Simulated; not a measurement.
# V_Cl (+1) in a 32-atom cell of KCl (Fm-3m), part 2 of 2

One charge state (+1) of a vacancy in KCl (Fm-3m), run in a cell of 32 host atoms with 1 Cl taken out.

Plane-wave PAW DFT, PBE; relaxation and single points of a defect supercell at fixed charge in a uniform background.

So far: The structure; Geometry, PBE.

### 3. Single point

Level of this step: plane-wave PAW DFT, PBE; single point of a charged defect supercell on the structure relaxed with PBE; PAW set soft_1.

This run also reports how far each state near the gap is spread.

The input, qp1.point/input.yaml:

```yaml
crystal:
  checkpoint: "../qp1.relax.run"
  host: checkpoint
total_charge: 1
basis:
  ecutwfc: 420
  xc_grid: 2
hamiltonian:
  xc: pbe
  pseudopotentials: { kind: paw, paw: { folder: soft_1 } }
kpoints:
  mp_grid: { grid: [1, 1, 1], shift: [0.25, 0.25, 0.25] }
scf:
  occupations: { method: fixed }
  max_iter: 80
output:
  forces: true
  eigenvalues: true
  charged_corrections:
    epsilon: 2.28
    static_epsilon: 5.56
    defect_position: [0.5, 0.5, 0.5]
  eigenstates: { localisation: true }
  populations: true
  band_densities: [{ bands: [v1, v1] }, { bands: [c1, c1] }]
  write_density: true
  write_potential: true
  volumetric_format: npy
  elf: true
checkpoint:
  read: "../qp1.relax.run"
  write: "../qp1.point.run"
  compress: false
  write_wavefunctions: false
  write_every: 100000
```

Command:

```
$ dft run input.yaml --threads 4 --pin off --max-ram 15073MiB --backend cpu --events-out ev --progress --plain --runs-dir out
```

Numbers of over 12 decimals in the logs are rounded to 6 here.

The program printed:

```text
[...]
crystal.checkpoint: the structure is that of <dir>, a `relax` run, at its step 4: its result, under pbe at a charge of 1 e; 31 atoms read, 0 with a starting moment; crystal.structure_sha256 for this input is
[...]
Crystal: 31 atoms, lattice volume = 1037.757 Å³
Basis set: ecut = 420 eV, 20377 PW (Γ), exchange–correlation on 150×150×150 points (8 copies of the dense FFT grid, shifted against one another)
Bands: 155, of which v1, the nominal top of the filled ones, is band 124 counted from 1 (123 counted from 0)
Symmetry: 1 space group operations
[...]
k-points: 1
[...]
SCF iter   1: F=—  HF=-40860.601386 eV  |F-HF|=—  |Δ(HF+E_count)|=         —  Δρ=1.74e-6  dr2=3.61e-8  ethr=4.62e-11  ⟨swp⟩=3.0  Hψ=382  notcnv=0
[...]
SCF iter   2: F=-40860.601386 eV  HF=-40860.601386 eV  |F-HF|=1.01e-8  |Δ(HF+E_count)|=   1.12e-8  Δρ=8.77e-7  dr2=7.51e-9  ethr=1.46e-11  ⟨swp⟩=9.0  Hψ=947  notcnv=0
SCF 1 converged in 2 iterations: F = -40860.601386 eV  dr2 = 7.51e-9
[...]
WARN: The input density's exchange-correlation potential varies sharply where the density is thin. Do not read a vacuum level from v_tot or v_xc, or from such a field of the output density. [...]
SCF converged after 2 iterations
Free energy (F): -40860.601386 eV
[...]
Internal energy: -40860.601386 eV  (E = F + TS)
E sigma→0 (E₀):  -40860.601386 eV
Fermi energy:    0.373167 eV
[...]
--- Forces (eV/Å), atoms counted from 1 ---
  atom   1  K     -0.00090199     0.00253499     0.00024816
  atom   2  K      0.00063316     0.00151741    -0.00165503
  [... 3 atoms left out ...]
  atom   6  K     -0.00038177     0.00193584     0.00707910
  atom   7  K      0.00226509     0.00581123    -0.00094854
  [... 2 atoms left out ...]
  atom  10  K      0.00965252     0.00197169     0.00005299
  [... 1 atom left out ...]
  atom  12  K     -0.00540941     0.00092566    -0.00082865
  [... 2 atoms left out ...]
  atom  15  K      0.00140270    -0.00576011    -0.00110470
  atom  16  K      0.00254002    -0.00071404    -0.00950125
  [... 4 atoms left out ...]
  atom  21  Cl    -0.00080142     0.00163348     0.00114180
  [... 4 atoms left out ...]
  atom  26  Cl     0.00117968     0.00099815     0.00051569
  [... 2 atoms left out ...]
  atom  29  Cl    -0.00075642    -0.00286594     0.00016495
  atom  30  Cl     0.00055223    -0.00181224     0.00033218
  [... 1 atom left out ...]
  max |Σ_I F_I| component: 7.17e-6 eV/Å
--- Charged-cell corrections in eV (Makov–Payne, q = +1.000 e, ε = 2.280 of the electrons, 5.560 with the ions) ---
[...]
E_corr1          = +0.900924  (monopole, q²α_M/2εL)
  F Makov-Payne    = n/a  (the rows are of the electrons' constant alone; dft place-levels tells what screens the charge)
[...]
--- Band table (eV) ---
[...]
--- Löwdin populations: 31 sites ---
  site symbol       q [e]
     0      K      8.2370
     1      K      8.2332
  [... 3 atoms left out ...]
     5      K      8.2199
     6      K      8.2199
  [... 2 atoms left out ...]
     9      K      8.2199
  [... 1 atom left out ...]
    11      K      8.2199
  [... 2 atoms left out ...]
    14      K      8.2199
    15      K      8.2199
  [... 4 atoms left out ...]
    20     Cl      7.7014
  [... 4 atoms left out ...]
    25     Cl      7.7014
  [... 2 atoms left out ...]
    28     Cl      7.7014
    29     Cl      7.7014
  [... 1 atom left out ...]
  spilling = 0.003274 (of n_electrons = 248.000000)
--- Band densities, each state counted as filled ---
  window                                       electrons  max residual (eV)  cut levels
  bands: [v1, v1]                               2.000000             2.5e-9           1
  bands: [c1, c1]                               2.000000             6.0e-5           0
```

Elapsed: 7.2 s, on 4 threads of Arm Neoverse V1, shared host; peak memory 1.1 GiB; 27 s of CPU time.

From eigenstates.tsv, first k-point; energies on the run's zero. The participation number counts the atoms that a state is spread over, of 31; bands count from 0.

```csv
spin,band,energy (eV),occupation,participation,largest share on,share
both,118,0.357,2.00,12.4,Cl29,0.12
both,119,0.358,2.00,12.5,Cl30,0.12
both,120,0.358,2.00,12.8,Cl20,0.11
both,121,0.372,2.00,11.9,Cl20,0.12
both,122,0.373,2.00,12.3,Cl24,0.13
both,123,0.373,2.00,11.9,Cl26,0.12
both,124,5.428,0.00,9.8,K12,0.13
both,125,6.607,0.00,24.5,K10,0.07
both,126,6.607,0.00,24.7,K7,0.07
both,127,6.608,0.00,25.3,K6,0.07
both,128,7.452,0.00,28.4,K11,0.05
```

Under PBE at one point at (¼, ¼, ¼), the highest filled state is spread over 12 of 31 atoms, and the lowest empty one, 5.05 eV above it, is spread over 10 of 31 atoms.

Löwdin populations of the atoms near the centre, and their excess over far atoms of the same element, which can also hold differences between inequivalent host sites (the log counts sites from 0):

```csv
atom,distance from the centre (Å),electrons,excess
K15,3.38,8.220,-0.015
K10,3.38,8.220,-0.015
K6,3.38,8.220,-0.015
K7,3.38,8.220,-0.015
K16,3.38,8.220,-0.015
K12,3.38,8.220,-0.015
Cl29,4.44,7.701,0.000
Cl26,4.44,7.701,0.000
```

Smooth density of the highest filled band in the ac plane at fractional y = 0.500, through the centre, with atoms of K and Cl within 0.45 Å of it.

Values in units of 1e-2 Å⁻³, 13 rows by 16 columns, each cell a mean:
```
0.5 0.2 0.0 0.0 0.0 0.0 0.0 0.1 0.0 0.0 0.0 0.0 0.0 0.0 0.1 0.1
0.1 0.0 0.0 0.0 0.4 0.5 0.2 0.0 0.0 0.0 0.0 0.0 0.0 0.0 0.0 0.0
0.0 0.0 0.1 0.3 2.9 2.3 0.3 0.0 0.0 0.0 0.0 0.0 0.0 0.0 0.0 0.0
0.0 0.1 1.0 3.3 1.0 0.6 0.1 0.0 0.0 0.0 0.0 0.0 0.0 0.0 0.0 0.0
0.0 0.1 0.7 1.4 0.3 0.0 0.0 0.0 0.0 0.0 0.0 0.0 0.0 0.0 0.0 0.0
0.1 0.1 0.1 0.1 0.0 0.0 0.0 0.0 0.0 0.0 0.0 0.0 0.0 0.0 0.0 0.0
0.1 0.0 0.0 0.0 0.0 0.0 0.0 0.0 0.0 0.0 0.0 0.0 0.0 0.0 0.0 0.1
0.0 0.0 0.0 0.0 0.0 0.0 0.0 0.0 0.0 0.0 0.0 0.0 0.1 0.2 0.1 0.0
0.0 0.0 0.0 0.0 0.0 0.0 0.0 0.0 0.0 0.0 0.0 0.3 2.1 1.5 0.2 0.0
0.0 0.0 0.0 0.0 0.0 0.0 0.0 0.0 0.0 0.0 0.6 1.6 2.1 1.2 0.1 0.0
0.0 0.0 0.0 0.0 0.0 0.0 0.0 0.0 0.0 0.1 1.3 3.0 0.5 0.0 0.0 0.0
0.1 0.0 0.0 0.0 0.0 0.0 0.0 0.0 0.0 0.1 0.3 0.3 0.1 0.0 0.0 0.1
0.2 0.1 0.0 0.0 0.0 0.0 0.0 0.0 0.1 0.0 0.0 0.0 0.0 0.0 0.1 0.5
```
Columns run along a (11.0 Å), rows up along c (11.0 Å). Atoms in or near the plane, at fractional coordinates: K at (0.00, 0.50), K at (0.23, 0.24), K at (0.50, 0.00), K at (0.76, 0.77), Cl at (0.00, 0.00), Cl at (0.25, 0.75), Cl at (0.75, 0.25).

Smooth density of the lowest empty band in the ac plane at fractional y = 0.500, through the centre, with atoms of K and Cl within 0.45 Å of it.

Ten steps, logarithmic in the rise over the least value, from '0' (0.00 × 1e-2 Å⁻³) to '9' (3.77 × 1e-2 Å⁻³), each cell a mean:
```
2010000000000012100000000000355
2000001111000000000000000000244
0000112221000001111111012221011
0001123321000122233221014653100
0011234432300234444431446753100
0011234446412455666543776421100
0011222566324667777763676200000
0000003553256778888886432111000
0000001113577889999998754321100
0000001246788999999998765421100
0000123457889999999998765421000
1200134567899999999988765321012
1101234577899999999987654321011
0001234678899999999887643210000
0001234578899999998876421000000
0001123457889998887653133100000
0000102553678887776523664111100
0000005785367776654216643322110
0001356675245555432025345432100
0002466421133333321001134321100
0001344200122222110000222211000
2220011100011110000001111110000
4541000000000001100000110000001
3431000000000012100000000000122
```
Columns run along a (11.0 Å), rows up along c (11.0 Å). Atoms in or near the plane, at fractional coordinates: K at (0.00, 0.50), K at (0.23, 0.24), K at (0.50, 0.00), K at (0.76, 0.77), Cl at (0.00, 0.00), Cl at (0.25, 0.75), Cl at (0.75, 0.25).

Valence density in the ac plane at fractional y = 0.500, through the centre, with atoms of K and Cl within 0.45 Å of it. It is the smooth field of the valence electrons, not physical close to the nuclei.

Ten even steps from '0' (0.0 e/Å³) to '9' (4.2 e/Å³), each cell a mean:
```
3310000000000379730000000000133
2100000000000133100000000000122
0000000000000000000000000000000
0000000011000000000000012200000
0000001233200000000000368620000
0000013323200000000002699610000
0000023333100000000002575200000
0000012321000000000000111000000
0000000000000000000000000000000
1100000000000000000000000000000
6520000000000000000000000000013
9830000000000000000000000000148
8510000000000000000000000000158
2100000000000000000000000000023
0000000000000000000000000000000
0000000000000000000000011100000
0000001332000000000001233210000
0000026984100000000013313310000
0000048983000000000013333100000
0000025530000000000002221000000
0000001000000000000000000000000
1110000000000000110000000000000
3320000000000025641000000000012
2320000000000269951000000000133
```
Columns run along a (11.0 Å), rows up along c (11.0 Å). Atoms in or near the plane, at fractional coordinates: K at (0.00, 0.50), K at (0.23, 0.24), K at (0.50, 0.00), K at (0.76, 0.77), Cl at (0.00, 0.00), Cl at (0.25, 0.75), Cl at (0.75, 0.25).

### 4. A series in k-mesh

The input, qp1.s0/input.yaml:

```yaml
crystal:
  checkpoint: "../qp1.relax.run"
  host: checkpoint
total_charge: 1
basis:
  ecutwfc: 420
  xc_grid: 2
hamiltonian:
  xc: pbe
  pseudopotentials: { kind: paw, paw: { folder: soft_1 } }
kpoints:
  mp_grid: { grid: [1, 1, 1] }
scf:
  occupations: { method: fermi_dirac, width: 0.01 }
  max_iter: 80
output:
  forces: true
  eigenvalues: true
  charged_corrections:
    epsilon: 2.28
    static_epsilon: 5.56
    defect_position: [0.5, 0.5, 0.5]
checkpoint:
  read: "../qp1.relax.run"
  write: "../qp1.s0.run"
  compress: false
  write_wavefunctions: false
  write_every: 100000
```

Single points on the same structure, on Arm Neoverse V1, shared host:

```csv
setting,threads,energy less the last (eV),largest force (eV/Å),SCF cycles,time,peak memory (GiB)
1x1x1 Gamma,4,0.1086,0.007,5,4.4 s,0.86
1x1x1 zone corner,4,0.0937,0.008,5,4.4 s,1.1
2x2x2 Gamma,4,0.0001,0.006,4,27 s,3.3
2x2x2 shifted,4,0.0000,0.006,4,34 s,2.9
3x3x3 Gamma,4,0.0000,0.006,4,1.8 min,3.8
```

From the caveats of place-levels on the PBE run of this state at one point at (¼, ¼, ¼), each cut to its opening words:

- charge +1: its alignment with the host at atomic sites is doubtful: the mean over the far sites moves by +0.2660 eV from their farther parts to their nearer, more than [...]

### 5. Summary of results

| Property | Result |
| --- | --- |
| charge | +1 |
| total moment | none, the run has no spin polarisation |
| energy gained in the first finished relaxation of this state as set up | 0.53 eV, from the randomly displaced start |
| largest displacement from the ideal sites | 0.19 Å |
| atoms nearest to the centre | K 3.38, K 3.38, K 3.38, K 3.38, K 3.38, K 3.38 Å |
| correction by place-levels, image charge and alignment (PBE) | 0.16 eV |
| highest filled state at the first k-point | spread over 12 of 31 atoms |
| lowest empty state at the first k-point | 5.05 eV above it, spread over 10 of 31 atoms |

In words: At charge +1 the cell relaxes by 0.53 eV from its start (a figure that depends in part on that start) in its first finished relaxation; after the last one (PBE) atoms stand up to 0.19 Å from the ideal sites; at the first k-point the highest filled state is spread over 12 of 31 atoms and the lowest empty one lies 5.05 eV above it. place-levels (PBE) holds charge +1 at 0 μB, and puts (+1/0) at 4.10 eV above the valence top, with a gap of 5.05 eV. The energy fell by 0.527 eV from the randomly displaced start; against the sites as typed, K10 ends farthest off, by 0.19 Å, once the mean shift is taken out. Against a neutral run at the same places, place-levels reads the difference in charge as narrow (0.85 Å where it is widest against the cell, wide from 1.56 Å); the carrier so read can be that of either run. What this leaves open: one k-point off the zone centre stands for the whole zone; PBE makes the gap too small and tends to spread out bound carriers.

[Logs are printed without paths, hosts, clocks, repeated set-up lines and the standing remarks that a program may print on its own settings, such as how far it seeks lower states.]

[Hosts, paths, dates, database ids (printed as entryN), source tags and the programs' standing remarks are cut or masked in the printed files.]

[A defect's name tells the site on which it was built; relaxed atoms can leave that site.]

[For some hosts the program warned that the k-mesh of the response run may be too coarse for force constants and the static dielectric constant; such warnings are not shown here.]
